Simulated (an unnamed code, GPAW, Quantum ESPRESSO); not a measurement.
# AgI: valence-band photoemission, part 7 of 8

Wanted: projected DOS of AgI, weighted into photoemission and X-ray emission spectra, at several levels of theory.

unnamed code, Quantum ESPRESSO 7.5 and GPAW 26.7.0; DFT, PBE, plane-wave PAW, default files, scalar-relativistic (the session's first sound run).

So far, pressure (GPa): step 2 (self-consistent run, DOS and bands, PBE) 1.83; step 3 (with spin–orbit coupling, PBE spin-orbit) 1.84; step 4 (another volume, PBE) 0.573; step 5 (Quantum ESPRESSO: self-consistent run) 1.37.

The database entry behind the starting cell is an old determination (1935), so it need not match the best structure at ambient conditions.

## (8) Quantum ESPRESSO: bands

Level of this step: DFT, PBE, plane waves, ultrasoft GBRV pseudopotentials, scalar-relativistic (Quantum ESPRESSO).

The bands are solved at chosen points on the fixed potential.

Contents of bands.in:

```
&control
  calculation = 'bands'
  prefix = 'pes'
  outdir = './tmp'
  pseudo_dir = './pp'
  verbosity = 'high'
/
&system
  ibrav = 0
  nat = 4
  ntyp = 2
  ecutwfc = 40.0
  ecutrho = 200.0
  occupations = 'smearing'
  nbnd = 38
  smearing = 'fd'
  degauss = 0.00147
/
&electrons
  conv_thr = 4e-09
  mixing_beta = 0.5
  electron_maxstep = 120
  diago_full_acc = .true.
/
ATOMIC_SPECIES
I 126.9045 i_pbe_v1.uspp.F.UPF
Ag 107.8682 ag_pbe_v1.4.uspp.F.UPF
CELL_PARAMETERS angstrom
 4.590000000 0.000000000 0.000000000
 -2.295000000 3.975056603 0.000000000
 0.000000000 0.000000000 7.520000000
ATOMIC_POSITIONS crystal
I 0.333333333 0.666666667 0.500000000
I 0.666666667 0.333333333 0.000000000
Ag 0.333333333 0.666666667 0.130000000
Ag 0.666666667 0.333333333 0.630000000
K_POINTS crystal
93
 0.00000000 0.00000000 0.00000000 1
 0.05000000 0.00000000 0.00000000 1
 0.10000000 0.00000000 0.00000000 1
 0.15000000 0.00000000 0.00000000 1
 0.20000000 0.00000000 0.00000000 1
 0.25000000 0.00000000 0.00000000 1
 ! [... 85 more points ...]
 0.33333300 0.33333300 0.05000000 1
 0.33333300 0.33333300 0.00000000 1
```

Started as:

```console
OMP_NUM_THREADS=1 mpirun -n 4 pw.x -nk 4 -in bands.in > bands.out
```

Log:

```text
[banner, memory and clock lines left out]
Program PWSCF v.7.5 starts

          URL

     Atomic positions and unit cell read from directory:
     ./tmp/pes.save/

     Message from routine setup:
     using ibrav=0 with symmetry is DISCOURAGED, use correct ibrav instead

     G-vector sticks info

     bravais-lattice index     =            0
     lattice parameter (alat)  =       8.6738  a.u.
     unit-cell volume          =     925.9136 (a.u.)^3
     number of atoms/cell      =            4
     number of atomic types    =            2
     number of electrons       =        52.00
     number of Kohn-Sham states=           38
     kinetic-energy cutoff     =      40.0000  Ry
     charge density cutoff     =     200.0000  Ry
     Exchange-correlation=  SLA  PW   PBX  PBC
                           (   1   4   3   4   0   0   0)

     celldm(1)=   8.673843  celldm(2)=   0.000000  celldm(3)=   0.000000
     celldm(4)=   0.000000  celldm(5)=   0.000000  celldm(6)=   0.000000

     crystal axes: (cart. coord. in units of alat)
               a(1) = (   1.000000   0.000000   0.000000 )
               a(2) = (  -0.500000   0.866025   0.000000 )
               a(3) = (   0.000000   0.000000   1.638344 )

     reciprocal axes: (cart. coord. in units 2 pi/alat)
               b(1) = (  1.000000  0.577350 -0.000000 )
               b(2) = (  0.000000  1.154701  0.000000 )
               b(3) = (  0.000000 -0.000000  0.610372 )

     PseudoPot. # 1 for I  read from file:
     ./pp/i_pbe_v1.uspp.F.UPF
     Pseudo is Ultrasoft + core correction, Zval =  7.0
     Generated by new atomic code, or converted to UPF format
     Using radial grid of  893 points,  6 beta functions with:
                l(1) =   0
                l(2) =   0
                l(3) =   1
                l(4) =   1
                l(5) =   2
                l(6) =   2
     Q(r) pseudized with  8 coefficients,  rinner =    1.500   1.500   1.500
                                                       1.500   1.500

     PseudoPot. # 2 for Ag read from file:
     ./pp/ag_pbe_v1.4.uspp.F.UPF
     Pseudo is Ultrasoft + core correction, Zval = 19.0
     Generated by new atomic code, or converted to UPF format
     Using radial grid of  887 points,  6 beta functions with:
                l(1) =   0
                l(2) =   0
                l(3) =   1
                l(4) =   1
                l(5) =   2
                l(6) =   2
     Q(r) pseudized with  6 coefficients,  rinner =    1.300   1.300   1.300
                                                       1.300   1.300

     atomic species   valence    mass     pseudopotential
     I                 7.00   126.90450     I ( 1.00)
     Ag               19.00   107.86820     Ag( 1.00)

     12 Sym. Ops. (no inversion) found ( 6 have fractional translation)

                                    s                        frac. trans.

      isym =  1     identity

 cryst.   s( 1) = (     1          0          0      )
                  (     0          1          0      )
                  (     0          0          1      )

 cart.    s( 1) = (  1.0000000  0.0000000  0.0000000 )
                  (  0.0000000  1.0000000  0.0000000 )
                  (  0.0000000  0.0000000  1.0000000 )

      isym =  2     180 deg rotation - cart. axis [0,0,1]

 cryst.   s( 2) = (    -1          0          0      )    f =(  0.0000000 )
                  (     0         -1          0      )       (  0.0000000 )
                  (     0          0          1      )       (  0.5000000 )

 cart.    s( 2) = ( -1.0000000  0.0000000  0.0000000 )    f =(  0.0000000 )
                  (  0.0000000 -1.0000000  0.0000000 )       (  0.0000000 )
                  (  0.0000000  0.0000000  1.0000000 )       (  0.8191721 )

      isym =  3      60 deg rotation - cryst. axis [0,0,1]

 cryst.   s( 3) = (     1          1          0      )    f =(  0.0000000 )
                  (    -1          0          0      )       (  0.0000000 )
                  (     0          0          1      )       (  0.5000000 )

 cart.    s( 3) = (  0.5000000 -0.8660254  0.0000000 )    f =(  0.0000000 )
                  (  0.8660254  0.5000000  0.0000000 )       (  0.0000000 )
                  (  0.0000000  0.0000000  1.0000000 )       (  0.8191721 )

      isym =  4      60 deg rotation - cryst. axis [0,0,-1]

 cryst.   s( 4) = (     0         -1          0      )    f =(  0.0000000 )
                  (     1          1          0      )       ( -0.0000000 )
                  (     0          0          1      )       (  0.5000000 )

 cart.    s( 4) = (  0.5000000  0.8660254  0.0000000 )    f =(  0.0000000 )
                  ( -0.8660254  0.5000000  0.0000000 )       ( -0.0000000 )
                  (  0.0000000  0.0000000  1.0000000 )       (  0.8191721 )

      isym =  5     120 deg rotation - cryst. axis [0,0,1]

 cryst.   s( 5) = (     0          1          0      )
                  (    -1         -1          0      )
                  (     0          0          1      )

 cart.    s( 5) = ( -0.5000000 -0.8660254  0.0000000 )
                  (  0.8660254 -0.5000000  0.0000000 )
                  (  0.0000000  0.0000000  1.0000000 )

      isym =  6     120 deg rotation - cryst. axis [0,0,-1]

 cryst.   s( 6) = (    -1         -1          0      )
                  (     1          0          0      )
                  (     0          0          1      )

 cart.    s( 6) = ( -0.5000000  0.8660254  0.0000000 )
                  ( -0.8660254 -0.5000000  0.0000000 )
                  (  0.0000000  0.0000000  1.0000000 )

      isym =  7     inv. 180 deg rotation - cart. axis [0,1,0]

 cryst.   s( 7) = (     1          0          0      )    f =(  0.0000000 )
                  (    -1         -1          0      )       (  0.0000000 )
                  (     0          0          1      )       (  0.5000000 )

 cart.    s( 7) = (  1.0000000  0.0000000  0.0000000 )    f =(  0.0000000 )
                  (  0.0000000 -1.0000000  0.0000000 )       (  0.0000000 )
                  (  0.0000000  0.0000000  1.0000000 )       (  0.8191721 )

      isym =  8     inv. 180 deg rotation - cart. axis [1,0,0]

 cryst.   s( 8) = (    -1          0          0      )
                  (     1          1          0      )
                  (     0          0          1      )

 cart.    s( 8) = ( -1.0000000  0.0000000  0.0000000 )
                  (  0.0000000  1.0000000  0.0000000 )
                  (  0.0000000  0.0000000  1.0000000 )

      isym =  9     inv. 180 deg rotation - cryst. axis [1,-1,0]

 cryst.   s( 9) = (     0          1          0      )    f =(  0.0000000 )
                  (     1          0          0      )       (  0.0000000 )
[...]
k(   90) = (   0.3333330   0.3333330   0.1500000), wk =   0.0215054
        k(   91) = (   0.3333330   0.3333330   0.1000000), wk =   0.0215054
        k(   92) = (   0.3333330   0.3333330   0.0500000), wk =   0.0215054
        k(   93) = (   0.3333330   0.3333330   0.0000000), wk =   0.0215054

     Dense  grid:    44205 G-vectors     FFT dimensions: (  40,  40,  64)

     Smooth grid:    31671 G-vectors     FFT dimensions: (  36,  36,  60)

     Check: negative core charge=   -0.000003

     The potential is recalculated from file :
     ./tmp/pes.save/charge-density

     Starting wfcs are   34 randomized atomic wfcs +    4 random wfcs

     Band Structure Calculation
     Davidson diagonalization with overlap

     Computing kpt #:     1  of    24 on this pool

     Computing kpt #:     2  of    24 on this pool

     Computing kpt #:     3  of    24 on this pool

     Computing kpt #:     4  of    24 on this pool

     Computing kpt #:     5  of    24 on this pool

     Computing kpt #:     6  of    24 on this pool

     Computing kpt #:     7  of    24 on this pool

     Computing kpt #:     8  of    24 on this pool

     Computing kpt #:     9  of    24 on this pool

     Computing kpt #:    10  of    24 on this pool

     Computing kpt #:    11  of    24 on this pool

     Computing kpt #:    12  of    24 on this pool

     Computing kpt #:    13  of    24 on this pool

     Computing kpt #:    14  of    24 on this pool

     Computing kpt #:    15  of    24 on this pool

     Computing kpt #:    16  of    24 on this pool

     Computing kpt #:    17  of    24 on this pool

     Computing kpt #:    18  of    24 on this pool

     Computing kpt #:    19  of    24 on this pool

     Computing kpt #:    20  of    24 on this pool

     Computing kpt #:    21  of    24 on this pool

     Computing kpt #:    22  of    24 on this pool

     Computing kpt #:    23  of    24 on this pool

     Computing kpt #:    24  of    24 on this pool

     ethr =  7.69E-12,  avg # of iterations = 45.5

     End of band structure calculation

          k = 0.0000 0.0000 0.0000 (  3971 PWs)   bands (ev):

   -85.0127 -85.0127 -48.5244 -48.5239 -48.5174 -48.5174 -48.5172 -48.5172
    -7.2227  -6.9282   1.3385   1.4067   1.4146   1.4146   1.5775   1.5775
     2.4691   2.4691   2.5572   2.5572   2.6395   4.8253   4.8253   5.5373
     5.5716   5.5716   6.9466   8.2657  11.3554  11.3554  11.4918  12.2815
    12.2815  12.9499  14.2908  14.2908  14.4238  15.2707

          k = 0.0500 0.0289 0.0000 (  3961 PWs)   bands (ev):

   -85.0127 -85.0127 -48.5244 -48.5238 -48.5174 -48.5173 -48.5173 -48.5171
    -7.2167  -6.9252   1.3429   1.4076   1.4183   1.4184   1.5765   1.5837
     2.4659   2.4687   2.5527   2.5584   2.6469   4.7511   4.7980   5.4550
     5.5218   5.5562   7.0710   8.3499  11.2576  11.3861  11.5395  12.2219
    12.3323  12.9020  14.0572  14.2419  14.6419  15.4158

          k = 0.1000 0.0577 0.0000 (  3947 PWs)   bands (ev):

   -85.0127 -85.0127 -48.5244 -48.5238 -48.5173 -48.5173 -48.5171 -48.5171
    -7.1993  -6.9166   1.3554   1.3906   1.4294   1.4489   1.5743   1.6017
     2.4564   2.4682   2.5416   2.5617   2.6673   4.5516   4.7200   5.1908
     5.4731   5.5111   7.3584   8.5711  11.0447  11.4707  11.6407  12.0886
    12.4810  12.7767  13.7266  14.1452  15.0774  15.5686

          k = 0.1500 0.0866 0.0000 (  3953 PWs)   bands (ev):

   -85.0127 -85.0127 -48.5243 -48.5237 -48.5174 -48.5173 -48.5173 -48.5171
    -7.1716  -6.9034   1.3627   1.3767   1.4461   1.4952   1.5746   1.6308
     2.4415   2.4691   2.5280   2.5665   2.6980   4.2768   4.6018   4.8786
     5.3925   5.4396   7.7005   8.8537  10.8195  11.5870  11.6673  12.0683
    12.6159  12.7176  13.4500  14.0852  15.4516  15.8418

          k = 0.2000 0.1155 0.0000 (  3953 PWs)   bands (ev):

[...]
12.4980  13.0285  13.2504  14.1275  15.4314  16.3962

          k = 0.2500 0.1443 0.0000 (  3945 PWs)   bands (ev):

[...]
12.6840  13.1118  13.3994  14.3117  15.2760  16.4938

          k = 0.3000 0.1732 0.0000 (  3959 PWs)   bands (ev):

[...]
13.0039  13.1285  13.8173  14.6414  15.1043  16.1885

          k = 0.3500 0.2021 0.0000 (  3953 PWs)   bands (ev):

[...]
12.9605  13.6145  14.2644  15.0110  15.0884  15.8741

          k = 0.4000 0.2309 0.0000 (  3963 PWs)   bands (ev):

[...]
13.1194  14.1488  14.7045  15.0440  15.6111  15.6846

          k = 0.4500 0.2598 0.0000 (  3978 PWs)   bands (ev):

[...]
13.1717  14.6511  15.0614  15.0933  15.7212  16.1525

          k = 0.5000 0.2887 0.0000 (  3972 PWs)   bands (ev):

[...]
13.1713  14.8753  15.1131  15.2077  15.8079  16.5360

          k = 0.4833 0.3175 0.0000 (  3994 PWs)   bands (ev):

[...]
13.1601  14.8322  15.1382  15.1695  15.7605  16.5666

          k = 0.4667 0.3464 0.0000 (  3994 PWs)   bands (ev):

[...]
13.1271  14.7009  15.0492  15.2342  15.6638  16.4727

          k = 0.4500 0.3753 0.0000 (  3986 PWs)   bands (ev):

[...]
13.0739  14.5130  14.8484  15.3984  15.5758  16.2605

          k = 0.4333 0.4041 0.0000 (  3974 PWs)   bands (ev):

[...]
13.1766  14.3062  14.5906  15.5073  15.5918  16.0551

          k = 0.4167 0.4330 0.0000 (  3966 PWs)   bands (ev):

[...]
13.2895  14.1079  14.3020  15.4484  15.6973  15.8809

[...]
12.6665  12.6665  14.7627  14.7627  15.6293  15.6293

          k = 0.1333 0.2309 0.3052 (  3940 PWs)   bands (ev):

[...]
12.5030  12.5030  14.7684  14.7684  15.3707  15.3707

          k = 0.1000 0.1732 0.3052 (  3964 PWs)   bands (ev):

[...]
12.2148  12.2148  14.9060  14.9060  15.3342  15.3342

          k = 0.0667 0.1155 0.3052 (  3948 PWs)   bands (ev):

[...]
11.9383  11.9383  14.9799  14.9799  15.5001  15.5001

          k = 0.0333 0.0577 0.3052 (  3958 PWs)   bands (ev):

[...]
11.7559  11.7559  14.9502  14.9502  15.6808  15.6808

          k = 0.0000 0.0000 0.3052 (  3928 PWs)   bands (ev):

[...]
11.6726  11.6726  14.9066  14.9066  15.7468  15.7468

          k = 0.5000 0.2887 0.3052 (  3952 PWs)   bands (ev):

[...]
13.0218  13.0218  15.2204  15.2204  16.8490  16.8490

          k = 0.5000 0.2887 0.2747 (  3942 PWs)   bands (ev):

   -85.0127 -85.0127 -48.5240 -48.5239 -48.5175 -48.5174 -48.5173 -48.5173
    -6.8910  -6.8757   1.1742   1.1829   1.6684   1.6998   1.7127   1.7205
     2.5675   2.5746   2.6598   2.6637   2.7609   2.8107   4.2315   4.2613
     4.4282   4.4324   8.7362   8.9198  10.4481  10.5510  12.7790  12.8040
    13.0974  13.2536  15.1268  15.3405  16.8122  16.8792

          k = 0.5000 0.2887 0.2441 (  3944 PWs)   bands (ev):

   -85.0127 -85.0127 -48.5240 -48.5240 -48.5175 -48.5175 -48.5173 -48.5173
    -6.8986  -6.8683   1.1799   1.1979   1.6446   1.6934   1.7190   1.7477
     2.5645   2.5787   2.6519   2.6528   2.7505   2.8408   4.1131   4.1773
     4.4982   4.5159   8.6742   9.0167  10.4469  10.6221  12.6023  12.6255
[... further rows ...]
```

Numbers from this step:

- gap on the path: 1.375 eV
- least direct gap on the path: 1.375 eV
- valence top on path: 2.00e-4 eV

Electronic bands along the path, in eV, zero at the valence-band maximum; v1 is the highest filled band, c1 the lowest empty one:

```
    point     v4     v3     v2     v1    c1    c2    c3    c4
        Γ  -0.75  -0.03   0.00   0.00  1.38  2.69  5.78  5.78
  halfway  -1.31  -1.27  -0.43  -0.33  2.77  3.67  5.02  5.79
        M  -2.19  -1.79  -1.04  -0.67  3.34  3.62  4.81  5.90
  halfway  -2.33  -1.83  -1.20  -0.95  3.85  4.23  4.62  5.99
        K  -2.55  -1.52  -1.52  -1.26  4.35  4.52  4.52  6.80
  halfway  -1.68  -1.43  -0.53  -0.53  3.12  4.08  5.07  5.33
        Γ  -0.75  -0.03   0.00   0.00  1.38  2.69  5.78  5.78
  halfway  -0.64  -0.64  -0.12  -0.12  2.04  2.74  5.58  5.86
        A  -0.39  -0.39  -0.39  -0.39  2.69  2.69  5.68  5.68
  halfway  -1.16  -1.16  -0.81  -0.81  3.52  3.52  4.98  4.98
        L  -1.23  -1.23  -1.23  -1.23  3.25  3.25  4.92  4.92
  halfway  -1.61  -1.61  -1.15  -1.15  3.65  3.65  5.24  5.24
        H  -1.90  -1.90  -1.13  -1.13  3.93  3.93  5.67  5.67
  halfway  -1.21  -1.21  -1.02  -1.02  3.77  3.77  5.00  5.00
        A  -0.39  -0.39  -0.39  -0.39  2.69  2.69  5.68  5.68
jump to L  -1.23  -1.23  -1.23  -1.23  3.25  3.25  4.92  4.92
  halfway  -1.83  -1.62  -0.99  -0.83  3.10  3.61  5.13  5.18
        M  -2.19  -1.79  -1.04  -0.67  3.34  3.62  4.81  5.90
jump to H  -1.90  -1.90  -1.13  -1.13  3.93  3.93  5.67  5.67
  halfway  -2.35  -1.45  -1.32  -1.32  4.24  4.24  4.73  6.19
        K  -2.55  -1.52  -1.52  -1.26  4.35  4.52  4.52  6.80
```

On this path the gap is direct, 1.38 eV, with the valence top at Γ and the conduction bottom at Γ.

[end of part 7 of 8]

[Logs are printed without paths, hosts, clocks, repeated set-up lines and the standing remarks that a program may print on its own settings, such as how far it seeks lower states.]

[Hosts, paths, dates, database ids (printed as entryN), source tags and the programs' standing remarks are cut or masked in the printed files.]

[Maps of the electrostatic potential energy from the unnamed code leave out the sawtooth potential of an applied field or a dipole correction, so their vacuum need not be flat; work functions include it.]

[Peak lists hold at most the 14 tallest peaks of each spectrum; further lines can be left out.]
